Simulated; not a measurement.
## EuCd: which magnetic order is lowest

Aim: find out whether EuCd carries moments, and which collinear order costs least.

Calculated with an electronic-structure code; PBEsol with U = 6 eV on Eu f; plane-wave spin-polarised DFT, collinear, default PAW files, self-consistent single point.

Report form: the programs' logs are mostly left out.

## 1. Set-up

It takes space group Pm-3m (No. 221, cubic). The conventional cell has a = 3.917 Å, b = 3.917 Å, c = 3.917 Å, α = 90.00°, β = 90.00°, γ = 90.00°. Nearest to Eu lie 8 Cd at 3.39 Å. Nearest to Cd lie 8 Eu at 3.39 Å. Farther neighbours are not listed.

## 2. Start 1: ferro +

The density is converged from the given moments; the state reached depends on that start.

All moments start parallel, the simplest order.

Contents of input.yaml:

```yaml
crystal:
  lattice:
    - [3.91685441, 0.0, 0.0]
    - [0.0, 3.91685441, 0.0]
    - [0.0, 0.0, 3.91685441]
  atoms:
    - { symbol: Eu, position: [0.5, 0.5, 0.5], spin: 7.0 }
    - { symbol: Cd, position: [0.0, 0.0, 0.0] }
magnetization:
  spin_polarized: true
kpoints:
  mp_grid: { grid: [10, 10, 10] }
hamiltonian:
  xc: pbesol
  hubbard:
    sites: [{ species: Eu, l: f, u_eff: 6.0 }]
    projectors: ortho-atomic
scf:
  occupations: { method: fermi_dirac, width: 0.1 }
  lower_state_search: "off"
checkpoint:
  write: ground.run
  compress: false
  write_wavefunctions: false
  write_every: 100000
```

Run with:

```
> dft run input.yaml --threads 4 --pin off --max-ram 8192MiB --backend cpu --events-out ev --progress --plain --runs-dir out
```

The job ended after 3.1 s (4 threads of Intel Xeon 6975P-C (Granite Rapids), shared host; peak memory 0.52 GiB; 8.8 s of CPU time).

Site moment by atom:

| atom | site moment (μB) |
| --- | --- |
| Eu1 | 6.97 |
| Cd2 | 0.03 |

The run ends ferromagnetic, with moments up to 6.97 μB.

## 3. Order 2, typed as antiferro q=(1/2,1/2,1/2) +−

Wavevectors q are in fractions of the reciprocal vectors of the first cell as typed.

Opposed moments come next; the k mesh has the same density, so that energies compare.

The cell is doubled to 4 atoms to hold this order.

input.yaml, the sections that differ from step 2:

```yaml
crystal:
  lattice:
    - [7.83370882, 0.0, 0.0]
    - [3.91685441, 3.91685441, 0.0]
    - [3.91685441, 0.0, 3.91685441]
  atoms:
    - { symbol: Eu, position: [0.75, 0.5, 0.5], spin: 7.0 }
    - { symbol: Eu, position: [0.25, 0.5, 0.5], spin: -7.0 }
    - { symbol: Cd, position: [0.0, 0.0, 0.0] }
    - { symbol: Cd, position: [0.5, 0.0, 0.0] }
kpoints:
  mp_grid: { grid: [5, 10, 10] }
# magnetization, hamiltonian, scf, checkpoint: as in step 2
```

It took 2.2 s on 4 threads; peak memory 0.75 GiB; 7.6 s of CPU time.

Site moment by atom:

| atom | site moment (μB) |
| --- | --- |
| Eu1 | 6.96 |
| Eu2 | -6.96 |
| Cd3 | 0.00 |
| Cd4 | 0.00 |

The run ends antiferromagnetic, with moments up to 6.96 μB, 1.64 meV an atom above the first run in free energy.

## 4. Order 3, typed as antiferro q=(0,1/2,1/2) +−

A self-consistent run from these starting moments shows which magnetic state they lead to.

The cell is doubled to 4 atoms to hold this order.

This run holds the same structure in another cell (a 7.834 → 3.917 Å, b 5.539 → 7.834 Å, α 60.0 → 45.0°, β 45.0 → 90.0°, γ 45.0 → 90.0°).

input.yaml, the sections that differ from step 3:

```yaml
crystal:
  lattice:
    - [3.91685441, 0.0, 0.0]
    - [0.0, 7.83370882, 0.0]
    - [0.0, 3.91685441, 3.91685441]
  atoms:
    - { symbol: Eu, position: [0.5, 0.0, 0.5], spin: 7.0 }
    - { symbol: Eu, position: [0.5, 0.5, 0.5], spin: -7.0 }
    - { symbol: Cd, position: [0.0, 0.0, 0.0] }
    - { symbol: Cd, position: [0.0, 0.5, 0.0] }
kpoints:
  mp_grid: { grid: [10, 5, 10] }
# magnetization, hamiltonian, scf, checkpoint: as in step 3
```

Run time: 5.4 s. Hardware: 4 threads; peak memory 1 GiB; 20 s of CPU time.

Site moment by atom:

```csv
atom,site moment (μB)
Eu1,7.01
Eu2,-7.01
Cd3,0.00
Cd4,0.00
```

The run ends antiferromagnetic, with moments up to 7.01 μB, 8.76 meV an atom below the first run in free energy.

## 5. Run 4 (antiferro q=(0,0,1/2) +−)

The cell is doubled to 4 atoms to hold this order.

This run holds the same structure in another cell (b 7.834 → 3.917 Å, c 5.539 → 7.834 Å, α 45.0 → 90.0°).

input.yaml, the sections that differ from step 4:

```yaml
crystal:
  lattice:
    - [3.91685441, 0.0, 0.0]
    - [0.0, 3.91685441, 0.0]
    - [0.0, 0.0, 7.83370882]
  atoms:
    - { symbol: Eu, position: [0.5, 0.5, 0.25], spin: 7.0 }
    - { symbol: Eu, position: [0.5, 0.5, 0.75], spin: -7.0 }
    - { symbol: Cd, position: [0.0, 0.0, 0.0] }
    - { symbol: Cd, position: [0.0, 0.0, 0.5] }
kpoints:
  mp_grid: { grid: [10, 10, 5] }
# magnetization, hamiltonian, scf, checkpoint: as in step 4
```

Run time: 4.4 s. Hardware: 4 threads; peak memory 0.97 GiB.

The run ends antiferromagnetic, with moments up to 6.98 μB, 1.18 meV an atom below the first run in free energy.

## 6. Energies of the orders

Lowest of the starts tried; no proof of the ground state. Ranking, by row:

```csv
typed order,final state,order kept,energy over the lowest (meV an atom),energy (meV a magnetic atom),largest moment (μB),net moment (μB a cell),atoms
"antiferro q=(0,1/2,1/2) +-",antiferromagnetic,yes,0,0,7.007,0,4
"antiferro q=(0,0,1/2) +-",antiferromagnetic,yes,7.575,15.15,6.977,0,4
ferro +,ferromagnetic,yes,8.757,17.51,6.973,7.187,2
"antiferro q=(1/2,1/2,1/2) +-",antiferromagnetic,yes,10.4,20.8,6.964,0,4
```

## 7. Check by the couplings

Couplings from a run on the lowest state (constrained moments), the nearest shells, then any above a tenth of the largest J:

| pair | distance (Å) | mean J (meV) | range within the shell (meV) |
| --- | --- | --- | --- |
| Eu–Eu | 3.92 | -0.399 | 0.042 |
| Eu–Eu | 5.54 | -0.387 | 0.028 |
| Eu–Eu | 6.78 | 0.790 | 0 |
| Eu–Eu | 7.83 | 0.262 | 0.042 |
| Eu–Eu | 8.76 | -0.00981 | 0.011 |
| Eu–Eu | 9.59 | -0.118 | 0.0089 |

With E = −Σ J e·e over ordered pairs, summed pair by pair out to 11.08 Å, the orders cost (meV a magnetic atom):

```csv
typed order,self-consistent,from the couplings
"antiferro q=(0,1/2,1/2) +-",0.0,0.0
"antiferro q=(0,0,1/2) +-",15.1,13.9
ferro +,17.5,13.1
"antiferro q=(1/2,1/2,1/2) +-",20.8,20.5
```

## 8. Outcome

| Property | Result |
| --- | --- |
| lowest state found | antiferromagnetic (typed antiferro q=(0,1/2,1/2) +−) |
| largest site moment in that state | 7.01 μB |
| net moment a cell in that state | 0 μB |
| next state | antiferromagnetic, 15.1 meV a magnetic atom higher |

**Reading.** Of the runs that finished, the antiferromagnetic state from the start «antiferro q=(0,1/2,1/2) +−» lies lowest, with moments up to 7.01 μB, 15 meV a magnetic atom below the next, another antiferromagnetic state. The moments on Eu change by no more than 1 % between the orders, so they keep their size. A coupling run on the lowest state with moments reads a negative rotation (-0.18 meV a cell at q = (-0.50, 0.00, -0.50) of its cell, a point of a coarse mesh), so another order, collinear or not, may lie lower; for orders in the ranking the self-consistent energies outweigh this reading. The couplings rank the orders otherwise than the self-consistent runs; why was not tested.

What this leaves open: Only free energies at a smearing of 0.1 eV are compared; with states at the Fermi level the differences shift at zero width. Only 4 distinct end states were reached, which is no proof of the ground state: further patterns and wavevectors are not in the ranking. The cell is a computed entry of a database, at its computed volume; whether it is the phase that this substance takes at low temperature was not checked, so the results belong to this structure alone. The program's own search for lower states was off in the run that this rests on. The 4f shell is half filled, so it carries no orbital moment to first order.

[Logs and program files are shortened in this print: banners, set-up blocks, solver, clock and traceback lines can be left out without a mark of their own.]

[Logs are printed without paths, hosts, clocks, repeated set-up lines and the standing remarks that a program may print on its own settings, such as how far it seeks lower states.]

[Hosts, paths, dates, database ids (printed as entryN), source tags and the programs' standing remarks are cut or masked in the printed files.]

[Where a cell is said to come from a database of computed structures, the database is the Materials Project.]
